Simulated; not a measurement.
# How Eu2ZrSnO6 absorbs and reflects light, part 2 of 2

Aim: the dielectric function of Eu2ZrSnO6, and the optical constants that follow from it.

DFT, PBE+U, plane-wave PAW, default files, scalar-relativistic, independent-particle optical response without local fields.

So far. Step 2 (Ground state and bands): There is a gap, 2.92 eV on the path, so no carriers' term is needed. The cell is left with a pressure of -1.1 GPa and forces up to 0.30 eV/Å, as it stands unrelaxed at this level.

## (3) Spectrum

With the density converged, the vertical transitions are summed over the zone.

This step: DFT, PBE+U, plane-wave PAW, default files, scalar-relativistic, independent-particle optical response without local fields.

input.yaml reads:

```yaml
crystal:
  lattice:
    - [0.0, 4.14788224, 4.14788224]
    - [4.14788224, 0.0, 4.14788224]
    - [4.14788224, 4.14788224, 0.0]
  atoms:
    - { symbol: Eu, position: [0.75, 0.75, 0.75], spin: 7.0 }
    - { symbol: Eu, position: [0.25, 0.25, 0.25], spin: 7.0 }
    - { symbol: Sn, position: [0.0, 0.0, 0.0] }
    - { symbol: Zr, position: [0.5, 0.5, 0.5] }
    - { symbol: O, position: [0.75202669, 0.75202669, 0.24797331] }
    - { symbol: O, position: [0.24797331, 0.24797331, 0.75202669] }
    - { symbol: O, position: [0.75202669, 0.24797331, 0.75202669] }
    - { symbol: O, position: [0.24797331, 0.75202669, 0.24797331] }
    - { symbol: O, position: [0.24797331, 0.75202669, 0.75202669] }
    - { symbol: O, position: [0.75202669, 0.24797331, 0.24797331] }
magnetization:
  spin_polarized: true
kpoints:
  mp_grid: { grid: [5, 5, 5] }
scf:
  occupations: { method: gaussian, width: 0.02 }
hamiltonian:
  xc: pbe
  pseudopotentials: { kind: paw }
  hubbard: [{ species: Eu, l: f, u_eff: 6 }]
output:
  optics:
    e_range: [0, 12]
    de: 0.05
    sigma: 0.15
    nscf_kmesh: { grid: [5, 5, 5] }
    bands: { spectra_wanted_up_to: 12 }
```

Started as:

```console
$ dft run input.yaml --threads 4 --pin off --max-ram 8192MiB --backend cpu --events-out ev --progress --plain --runs-dir out
```

Numbers of over 12 decimals in the logs are rounded to 6 here.

Log:

```text
[...]
Crystal: 10 atoms, lattice volume = 142.728 Å³
Basis set: ecut = 420 eV, 2741 PW (Γ)
Bands: 70, of which v1, the nominal top of the filled ones, is band 48 counted from 1 (47 counted from 0)
Symmetry: 48 space group operations
[...]
k-points: 10 of 125
[...]
SCF iter   1: F=—  HF=-31157.312972 eV  |F-HF|=—  |Δ(HF+E_count)|=         —  Δρ=5.45e-2 (↑5.45e-2 ↓4.46e-2)  dr2=1.60e1  dr2_m=8.18e-1  M=14.000 μB ∫|m|=14.005 μB  β_m=0.30  ethr=3.10e-3  ⟨swp⟩=6.0  Hψ=5104  notcnv=0  defer=37
[...]
SCF iter  10: F=-31157.109994 eV  HF=-31157.109994 eV  |F-HF|=3.64e-12  |Δ(HF+E_count)|=  3.64e-12  Δρ=1.01e-8 (↑1.01e-8 ↓7.80e-9)  dr2=5.24e-13  dr2_m=1.01e-14  M=14.000 μB ∫|m|=14.207 μB  ethr=1.00e-12  ⟨swp⟩=3.4  Hψ=4154  notcnv=0
SCF 1 converged in 10 iterations: F = -31157.109994 eV  dr2 = 5.24e-13
[...]
NSCF: frozen V_eff on 10 k-points
output.optics: what the bands over the 98 summed would add to eps1, eps2 and the energy-loss function is held between a lower and an upper bound (9 Lanczos steps). eps1, eps2 and their loss function (loss_summed_bands) are given on every row as the summed bands alone make them. Along an axis, on a row where the two bounds hold the loss function to about 1 % of the greater of itself and 0.5 % of |1/eps|, its cell (loss_completed) is given, with the completed eps1 and eps2 that it is formed of (a cell that is left empty reads nan in the table and null in the record). The two bounds hold it so along every axis on all 241 rows up to 12.000 eV. [rest of the remark cut]
SCF converged after 18 iterations (8 of them in the search for the orbital order of the open f shells)
Magnetization: 14.0000 μB (55.0000 up, 41.0000 down)
Absolute magnetization: 14.2067 μB (∫|ρ↑−ρ↓|, with the PAW one-centre terms)
[...]
Per-site moments (μB) at R_I (Å): [(6.888787, 1.209881), (6.888787, 1.209881), (0.000568561, 0.848565), (0.00250234, 0.862436), (-0.016925, 0.848565), (-0.016925, 0.848565), (-0.016925, 0.848565), (-0.016925, 0.848565), (-0.016925, 0.848565), (-0.016925, 0.848565)]
Free energy (F): -31157.109994 eV
[...]
Internal energy: -31157.109994 eV  (E = F + TS)
E sigma→0 (E₀):  -31157.109994 eV
Fermi energy:    12.392990 eV
[...]
--- Band table (eV; the first three rows and the last of 20) ---
  k-point 0 ↑: bands = [... 44 lower, 10.5591, 10.6067, 10.6854, 10.6854, 10.6854, 10.9013, 10.9013, 10.9013, ... 18 higher]
  k-point 1 ↑: bands = [... 44 lower, 10.5523, 10.5985, 10.6517, 10.6524, 10.6524, 10.7728, 10.7728, 10.7814, ... 18 higher]
  k-point 2 ↑: bands = [... 44 lower, 10.5586, 10.5753, 10.5931, 10.5931, 10.6039, 10.6173, 10.6173, 10.6248, ... 18 higher]
  k-point 9 ↓: bands = [... 44 lower, 15.6088, 17.0102, 17.1624, 17.4722, 17.5157, 17.8434, 17.9894, 18.1582, ... 18 higher]
Occupation matrices written to <dir>
```

Run time: 4.7 min. Hardware: 4 threads of Arm Neoverse N1, shared host; peak memory 1.8 GiB.

Numbers from this step:

| Item | Value |
| --- | --- |
| electronic dielectric constant ε∞, mean over x, y and z (by symmetry where fewer were run) | 4.884 |
| absorption onset, first axis (α over 10⁴ cm⁻¹, or the direct gap if that lies higher) | 3.587 eV |
| main peak of Im epsilon, first axis | 5.755 eV |
| photocurrent from vertical transitions in a film 500 nm thick on a perfect mirror (two passes), AM1.5G, no front reflection, all carriers collected | 0.4043 mA/cm² |
| least direct gap on the mesh | 2.916 eV |
| bands summed | 98 |
| spectra valid up to | 19.60 eV |
| program's estimate of the k-sum error in Im epsilon | 0.1 % |
| electrons in the f-sum | 49.79 |

Im ε, any direction against photon energy; read off at these points:

| photon energy (eV) | Im ε, any direction |
| --- | --- |
| 3.00 | 3.5e-4 |
| 3.50 | 0.0439 |
| 4.00 | 1.42 |
| 4.50 | 1.24 |
| 5.00 | 2.23 |
| 5.50 | 8.58 |
| 5.75 | 10.2 |
| 6.00 | 8.50 |
| 6.50 | 5.94 |
| 7.00 | 5.06 |
| 7.50 | 3.97 |
| 8.00 | 3.83 |
| 8.50 | 3.76 |
| 9.00 | 4.07 |
| 9.50 | 4.19 |
| 10.00 | 3.50 |
| 10.50 | 3.30 |
| 11.00 | 2.40 |
| 11.50 | 2.37 |
| 12.00 | 1.62 |

The Re ε, any direction by photon energy:

| photon energy (eV) | Re ε, any direction |
| --- | --- |
| 0.00 | 4.88 |
| 0.25 | 4.89 |
| 0.50 | 4.90 |
| 0.75 | 4.93 |
| 1.00 | 4.96 |
| 1.25 | 5.01 |
| 1.50 | 5.07 |
| 1.75 | 5.14 |
| 2.00 | 5.23 |
| 2.25 | 5.34 |
| 2.50 | 5.47 |
| 2.75 | 5.64 |
| 3.00 | 5.86 |
| 3.25 | 6.16 |
| 3.50 | 6.65 |
| 3.75 | 7.30 |
| 4.00 | 7.25 |
| 4.25 | 6.95 |
| 4.50 | 7.42 |
| 4.75 | 8.30 |
| 5.00 | 9.61 |
| 5.25 | 11.2 |
| 5.50 | 9.12 |
| 5.75 | 5.71 |
| 6.00 | 2.65 |
| 6.25 | 1.92 |
| 6.50 | 1.94 |
| 6.75 | 1.66 |
| 7.00 | 1.23 |
| 7.25 | 1.15 |
| 7.50 | 1.59 |
| 7.75 | 1.57 |
| 8.00 | 1.56 |
| 8.25 | 1.56 |
| 8.50 | 1.56 |
| 8.75 | 1.58 |
| 9.00 | 1.68 |
| 9.25 | 1.18 |
| 9.50 | 0.640 |
| 9.75 | 0.405 |
| 10.00 | 0.452 |
| 10.25 | 0.288 |
| 10.50 | -0.176 |
| 10.75 | -0.309 |
| 11.00 | -0.0558 |
| 11.25 | 0.0328 |
| 11.50 | 0.0155 |
| 11.75 | -0.284 |
| 12.00 | -0.181 |

Table of loss function −Im 1/ε at q → 0, any direction by energy loss; read off at these points:

| energy loss (eV) | loss function −Im 1/ε at q → 0, any direction |
| --- | --- |
| 3.00 | 1.0e-5 |
| 3.25 | 1.9e-4 |
| 3.50 | 9.9e-4 |
| 3.75 | 0.0111 |
| 4.00 | 0.0260 |
| 4.25 | 0.0281 |
| 4.50 | 0.0219 |
| 4.75 | 0.0211 |
| 5.00 | 0.0229 |
| 5.25 | 0.0338 |
| 5.50 | 0.0547 |
| 5.75 | 0.0748 |
| 6.00 | 0.107 |
| 6.25 | 0.134 |
| 6.50 | 0.152 |
| 6.75 | 0.159 |
| 7.00 | 0.187 |
| 7.25 | 0.213 |
| 7.50 | 0.217 |
| 7.75 | 0.211 |
| 8.00 | 0.224 |
| 8.25 | 0.221 |
| 8.50 | 0.227 |
| 8.75 | 0.226 |
| 9.00 | 0.210 |
| 9.25 | 0.221 |
| 9.50 | 0.233 |
| 9.75 | 0.270 |
| 10.00 | 0.281 |
| 10.25 | 0.280 |
| 10.50 | 0.302 |
| 10.75 | 0.362 |
| 11.00 | 0.416 |
| 11.25 | 0.436 |
| 11.50 | 0.421 |
| 11.75 | 0.478 |
| 12.00 | 0.610 |

Values under 1 per cm are given as 1. Table of absorption coefficient, any direction by photon energy:

photon energy (eV), log10 absorption coefficient, any direction (1/cm) and a bar:
```
    0.000        0.0 
    0.500        0.0 
    1.000        0.0 
    1.500        0.0 
    2.000        0.0 
    2.500        0.0 
    3.000        1.3 #######
    3.500        3.5 #################
    4.000        5.0 #########################
    4.500        5.0 ########################
    5.000        5.3 ##########################
    5.500        5.9 #############################
    6.000        6.0 #############################
    6.500        6.0 #############################
    7.000        6.0 #############################
    7.500        5.9 #############################
    8.000        6.0 #############################
    8.500        6.0 #############################
    9.000        6.0 #############################
    9.500        6.1 ##############################
   10.000        6.1 ##############################
   10.500        6.1 ##############################
   11.000        6.1 ##############################
   11.500        6.1 ##############################
   12.000        6.1 ##############################
```

Table of refractive index n and extinction k by photon energy:

| photon energy (eV) | n | k |
| --- | --- | --- |
| 0.0 | 2.21 | 0 |
| 0.5 | 2.21 | 0 |
| 1.0 | 2.23 | 0 |
| 1.5 | 2.25 | 0 |
| 2.0 | 2.29 | 0 |
| 2.5 | 2.34 | 0 |
| 3.0 | 2.42 | 7.3e-5 |
| 3.5 | 2.58 | 0.00851 |
| 4.0 | 2.70 | 0.262 |
| 4.5 | 2.73 | 0.227 |
| 5.0 | 3.12 | 0.357 |
| 5.5 | 3.29 | 1.30 |
| 6.0 | 2.40 | 1.77 |
| 6.5 | 2.02 | 1.47 |
| 7.0 | 1.79 | 1.41 |
| 7.5 | 1.71 | 1.16 |
| 8.0 | 1.69 | 1.13 |
| 8.5 | 1.68 | 1.12 |
| 9.0 | 1.74 | 1.17 |
| 9.5 | 1.56 | 1.34 |
| 10.0 | 1.41 | 1.24 |
| 10.5 | 1.25 | 1.32 |
| 11.0 | 1.08 | 1.11 |
| 11.5 | 1.09 | 1.09 |
| 12.0 | 0.851 | 0.952 |

At chosen wavelengths:

| wavelength (nm) | n | k | R (%) | 1/α |
| --- | --- | --- | --- | --- |
| 1064 | 2.23 | 0.000 | 14.6 | over 1 mm |
| 800 | 2.25 | 0.000 | 14.8 | over 1 mm |
| 633 | 2.28 | 0.000 | 15.3 | over 1 mm |
| 450 | 2.38 | 0.000 | 16.6 | over 1 mm |
| 405 | 2.43 | 0.000 | 17.4 | 143 µm |
| 308 | 2.70 | 0.270 | 21.5 | 91 nm |
| 193 | 2.03 | 1.505 | 29.1 | 10 nm |

Rows near the edge hang on the gap, which this functional as a rule makes too small, and phonon-assisted absorption is left out.

Through 1 µm of it, D65 light comes out colourless, dimmed by reflection (x = 0.315, y = 0.331; 73 % transmitted).

The f-sum over the summed bands holds 49.8 of the cell's 96 electrons outside the frozen cores. Up to 12 eV the strength has a mean oscillator energy of 7.3 eV, and these transitions give 76 % of ε∞ − 1 along x; the rest comes from higher ones.

## (4) Outcome

| Property | Result |
| --- | --- |
| gap on the path | 2.92 eV |
| electronic dielectric constant ε∞, mean over x, y and z (by symmetry where fewer were run) (independent particles) | 4.88 |
| absorption onset, first axis (α over 10⁴ cm⁻¹, or the direct gap if that lies higher) | 3.59 eV |
| main peak of Im epsilon, first axis | 5.76 eV |
| photocurrent from vertical transitions in a film 500 nm thick on a perfect mirror (two passes), AM1.5G, no front reflection, all carriers collected | 0.404 mA/cm² |

At this level (PBE+U, independent particles) Eu2ZrSnO6 has ε∞ = 4.88 and n = 2.22 at 1550 nm; absorption sets in near 3.6 eV, and Im ε peaks at 5.8 eV. The absorption coefficient passes 10⁴ cm⁻¹ only at 3.59 eV, 0.67 eV above the least direct gap: the lowest transitions are weak or forbidden for this polarisation, or few states take part. Distinct maxima of Im ε, read by a parabola through the highest points, lie at 5.76 eV (10) and 9.41 eV (4.3). The f-sum over the summed bands holds 49.8 of the cell's 96 electrons outside the frozen cores. Up to 12 eV the strength has a mean oscillator energy of 7.3 eV, and these transitions give 76 % of ε∞ − 1 along x; the rest comes from higher ones. Through 1 µm of it, D65 light comes out colourless, dimmed by reflection (x = 0.315, y = 0.331; 73 % transmitted). Excitons and phonon-assisted transitions are missing, and so are local fields. In the base run ε includes the program's bounded estimate of what the bands above those summed add. Spin-orbit coupling is left out although heavy atoms are present. The magnetic state comes from one start and need not be the lowest.

[Logs are printed without paths, hosts, clocks, repeated set-up lines and the standing remarks that a program may print on its own settings, such as how far it seeks lower states.]

[Hosts, paths, dates, database ids (printed as entryN), source tags and the programs' standing remarks are cut or masked in the printed files.]
